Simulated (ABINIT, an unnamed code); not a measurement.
# RbH (Fm-3m): G0W0 on several meshes in ABINIT, part 2 of 2

Aim: the GW shift of RbH (Fm-3m) against the k mesh.

ABINIT 10.8.3.22 (patched build); LDA and many-body steps on it, plane waves. Known limits of the many-body steps: not at the basis limit; no spin-orbit coupling.

So far. Step 4 (4×4×4): The gap on the mesh goes from 2.54 eV to 5.02 eV, a correction of +2.48 eV. Step 5 (Empty states on the mesh, 6×6×6 mesh, 59 bands): On this mesh the gap is 2.536 eV.

The database entry behind the starting cell differs from later determinations by our own check (0.1 to 0.3 % short, probably kX units), so it need not match the best structure at ambient conditions.

## (6) Screening, 6×6×6 mesh, 55 bands, screening to 114.3 eV

This step: RPA screening on LDA, plane waves, norm-conserving pseudopotentials.

File run.abi:

```
acell 3*1.0 Angstrom
rprim 
  0.000000000000 3.018500000000 3.018500000000
  3.018500000000 0.000000000000 3.018500000000
  3.018500000000 3.018500000000 0.000000000000
ntypat 2
znucl 37 1
natom 2
typat 1 2
xred 
  0.000000000000 0.000000000000 0.000000000000
  0.500000000000 0.500000000000 0.500000000000
pp_dirpath "pseudos"
pseudos "Rb.upf, H.upf"
ecut 31
ngkpt 6 6 6
nshiftk 1
shiftk 0 0 0
kptopt 1
chksymbreak 0
istwfk *1
occopt 1
irdwfk 1
optdriver 3
nband 55
ecuteps 4.2
inclvkb 2
awtr 1
symchi 1
indata_prefix "in"
outdata_prefix "out"
tmpdata_prefix "tmp"
```

Run with:

```
$ abinit run.abi > log
```

Numbers of over 12 decimals in the logs are rounded to 6 here.

The program printed:

```text
.Version 10.8.3.22 of ABINIT. v10.8.2 released Aug 2026.

 Symmetries : space group Fm -3 m (#225); Bravais cF (face-center cubic)
[... echo of the input left out ...]
== DATASET  1 ==================================================================
-   mpi_nproc: 1, omp_nthreads: -1 (-1 if OMP is not activated)

--- !DatasetInfo
iteration_state: {dtset: 1, }
dimensions: {natom: 2, nkpt: 16, mband: 55, nsppol: 1, nspinor: 1, nspden: 1, mpw: 3119, }
cutoff_energies: {ecut:  31.0, pawecutdg:  -1.0, }
electrons: {nelect:   1.00000000E+01, charge:   0.00000000E+00, occopt:   1.00000000E+00, tsmear:   1.00000000E-02, }

 SCREENING: Calculation of the susceptibility and dielectric matrices

 Based on a program developped by R.W. Godby, V. Olevano, G. Onida, and L. Reining.
 Incorporated in ABINIT by V. Olevano, G.-M. Rignanese, and M. Torrent.
.Using double precision arithmetic ; gwpc =  8

[... cell and pseudopotentials left out ...]
--------------------------------------------------------------------------------

 ==== K-mesh for the wavefunctions ====
 Number of points in the irreducible wedge :    16
[... list of points left out ...]
 Together with 48 symmetry operations and time-reversal symmetry
 yields   216 points in the full Brillouin Zone.

 ==== Q-mesh for the screening function ====
 Number of points in the irreducible wedge :    16
[... list of points left out ...]
 Together with 48 symmetry operations and time-reversal symmetry
 yields   216 points in the full Brillouin Zone.

 setmesh: FFT mesh size selected  =    27x   27x   27
          total number of points  =        19683

 vcoul_init : cutoff-mode = AUXILIARY_FUNCTION
 q-points for optical limit:   1
     1)      0.000010    0.000020    0.000030

- screening: taking advantage of time-reversal symmetry
- Maximum band index for partially occupied states nbvw = 5
- Remaining bands to be divided among processors   nbcw = 50
- Number of bands treated by each node ~50

 Number of electrons calculated from density =   10.0000; Expected =   10.0000
 average of density, n =  0.026940
 r_s =    2.0694
 omega_plasma =   15.8327 [eV]

 calculating chi0 at frequencies [eV] :
  1    0.000000E+00    0.000000E+00
  2    0.000000E+00    1.583272E+01

--------------------------------------------------------------------------------
  q-point number  1        q = ( 0.000000, 0.000000, 0.000000) [r.l.u.]
--------------------------------------------------------------------------------
[... chi0 elements left out ...]
 For q-point:  0.000010 0.000020 0.000030
  dielectric constant =   2.7921
  dielectric constant without local fields =   3.2032

  Average fulfillment of the sum rule on Im[epsilon] for q-point    1 :     75.70  [%]
[... wings left out ...]
  q-point number  2        q = ( 0.166667, 0.000000, 0.000000) [r.l.u.]
--------------------------------------------------------------------------------
[... chi0 elements left out ...]
  Average fulfillment of the sum rule on Im[epsilon] for q-point    2 :     92.79  [%]

 [... 14 further q-points ...]
```

Numbers from this step:

- ε∞ with local fields, on this mesh, along the program's q direction: 2.792
- the same without local fields: 3.203
- plasma frequency: 15.83 eV
- plane waves in the screening matrix: 169

## (7) 6×6×6

This step: G0W0 on LDA, plane waves, norm-conserving pseudopotentials.

Changes to run.abi since step 6:

```diff
@@ -23,8 +23,17 @@
 irdwfk 1
-optdriver 3
+optdriver 4
 nband 55
+gwcalctyp 0
+ecutsigx 31
+symsigma 1
+nkptgw 2
+kptgw 
+  0.5000000000 0.0000000000 0.0000000000
+  0.0000000000 0.0000000000 0.0000000000
+bdgw 
+  3 8
+  2 9
 ecuteps 4.2
-inclvkb 2
-awtr 1
-symchi 1
+irdscr 1
+ppmodel 1
 indata_prefix "in"
```

Run with:

```
$ abinit run.abi > log
```

The program printed:

```text
.Version 10.8.3.22 of ABINIT. v10.8.2 released Aug 2026.

 Symmetries : space group Fm -3 m (#225); Bravais cF (face-center cubic)
[... echo of the input left out ...]
== DATASET  1 ==================================================================
-   mpi_nproc: 1, omp_nthreads: -1 (-1 if OMP is not activated)

--- !DatasetInfo
iteration_state: {dtset: 1, }
dimensions: {natom: 2, nkpt: 16, mband: 55, nsppol: 1, nspinor: 1, nspden: 1, mpw: 3119, }
cutoff_energies: {ecut:  31.0, pawecutdg:  -1.0, }
electrons: {nelect:   1.00000000E+01, charge:   0.00000000E+00, occopt:   1.00000000E+00, tsmear:   1.00000000E-02, }

 SIGMA: Calculation of the GW corrections

 Based on a program developped by R.W. Godby, V. Olevano, G. Onida, and L. Reining.
 Incorporated in ABINIT by V. Olevano, G.-M. Rignanese, and M. Torrent.
.Using double precision arithmetic ; gwpc =  8

[... cell and pseudopotentials left out ...]
--------------------------------------------------------------------------------

 ==== K-mesh for the wavefunctions ====
 Number of points in the irreducible wedge :    16
[... list of points left out ...]
 Together with 48 symmetry operations and time-reversal symmetry
 yields   216 points in the full Brillouin Zone.

 ==== Q-mesh for screening function ====
 Number of points in the irreducible wedge :    16
[... list of points left out ...]
 Together with 48 symmetry operations and time-reversal symmetry
 yields   216 points in the full Brillouin Zone.

 vcoul_init : cutoff-mode = AUXILIARY_FUNCTION
 q-points for optical limit:   1
     1)      0.000010    0.000020    0.000030
 setmesh: FFT mesh size selected  =    45x   45x   45
          total number of points  =        91125

 Number of electrons calculated from density =   10.0000; Expected =   10.0000
[...]
number of omega for Sigma on real axis              0
 max omega for Sigma on real axis  [eV]           0.00
 zcut for avoiding poles [eV]                     0.10

 EPSILON^-1 parameters (SCR file):
 dimension of the eps^-1 matrix on file            169
 dimension of the eps^-1 matrix used               169
 number of plane-waves for wavefunctions          3119
 number of bands                                    55
 number of q-points in IBZ                          16
 number of frequencies                               2
 number of real frequencies                          1
 number of imag frequencies                          1

 matrix elements of self-energy operator (all in [eV])

 Perturbative Calculation

--- !SelfEnergy_ee
iteration_state: {dtset: 1, }
kpoint     : [   0.500,    0.000,    0.000, ]
spin       : 1
KS_gap     :    2.536
QP_gap     :    5.046
Delta_QP_KS:    2.511
data: !SigmaeeData |
     Band     E0 <VxcDFT>   SigX SigC(E0)      Z dSigC/dE  Sig(E)    E-E0       E
        3 -10.629 -15.147 -20.962   3.068   0.779  -0.284 -17.287  -2.139 -12.769
        4 -10.629 -15.147 -20.962   3.068   0.779  -0.284 -17.287  -2.139 -12.769
        5  -0.550 -10.049 -13.465   1.501   0.782  -0.279 -11.546  -1.497  -2.048
[...]
--- !SelfEnergy_ee
iteration_state: {dtset: 1, }
kpoint     : [   0.000,    0.000,    0.000, ]
spin       : 1
KS_gap     :    8.543
QP_gap     :   11.000
Delta_QP_KS:    2.457
data: !SigmaeeData |
     Band     E0 <VxcDFT>   SigX SigC(E0)      Z dSigC/dE  Sig(E)    E-E0       E
[...]
8   6.044  -8.471  -3.312  -3.237   0.823  -0.215  -6.890   1.582   7.625
        9   6.044  -8.471  -3.312  -3.237   0.823  -0.215  -6.890   1.582   7.625

== END DATASET(S) ==============================================================
================================================================================

 -outvars: echo values of variables after computation  --------
           etotal      0.0000000000E+00
            nband          55
             nkpt          16
          spgroup         225
 [... the other variables as echoed above ...]

 Calculation completed.
```

Numbers from this step:

- G0W0 gap on the points computed: 5.046 eV
- starting gap on the mesh: 2.536 eV
- k of the valence top: 0.5, 0, 0
- k of the conduction bottom: 0.5, 0, 0
- Z at the valence top: 0.782
- Z at the conduction bottom: 0.838
- least direct G0W0 gap on the computed points: 5.046 eV

Against G0W0 in ABINIT (4×4×4 mesh, 55 bands, screening to 114.3 eV, Godby-Needs plasmon pole), the gap moves by +0.028 eV.

## (8) Side by side

```
  run   mesh  bands  screening cutoff (eV)  DFT gap (eV)  gap on the mesh (eV)  direct (eV)  ε∞ used
4×4×4  4×4×4     55                  114.3         2.536                 5.018        5.018     2.90
6×6×6  6×6×6     55                  114.3         2.536                 5.046        5.046     2.79
```

## (9) Summary of results

| Item | Value |
| --- | --- |
| 4×4×4 | 5.018 eV |
| 6×6×6 | 5.046 eV |
| known limits | not at the basis limit; no spin-orbit coupling |

**Reading.** 6×6×6: +0.028 eV against 4×4×4. Bands and cutoff are finite, so the gap is not at the basis limit. The miss can reach some tenths of an eV and take either sign; the mesh is an error of its own. In the G0W0 runs levels were corrected at 2 k points alone, so a gap called «on the mesh» is the least over those, and an edge elsewhere would be missed. The many-body steps are scalar-relativistic: spin-orbit coupling is not in them.

[Paths, hosts, dates, memory and timing lines, banners, echoed tables and standing remarks are left out of the program output.]

[Logs are printed without paths, hosts, clocks, repeated set-up lines and the standing remarks that a program may print on its own settings, such as how far it seeks lower states.]

[Runs of the session that timed out or met a known fault of the program may be left out.]

[Hosts, paths, dates, database ids (printed as entryN), source tags and the programs' standing remarks are cut or masked in the printed files.]

[G0W0 gaps are taken among the corrected bands and points alone; a level outside them can change the order at an edge.]

[Where the unnamed code stands beside ABINIT at settings called matched, ABINIT's density can come from a denser mesh and the files from another edition; pairs whose starting gaps differed by over 0.03 eV were left out, so agreement reads better than it is.]
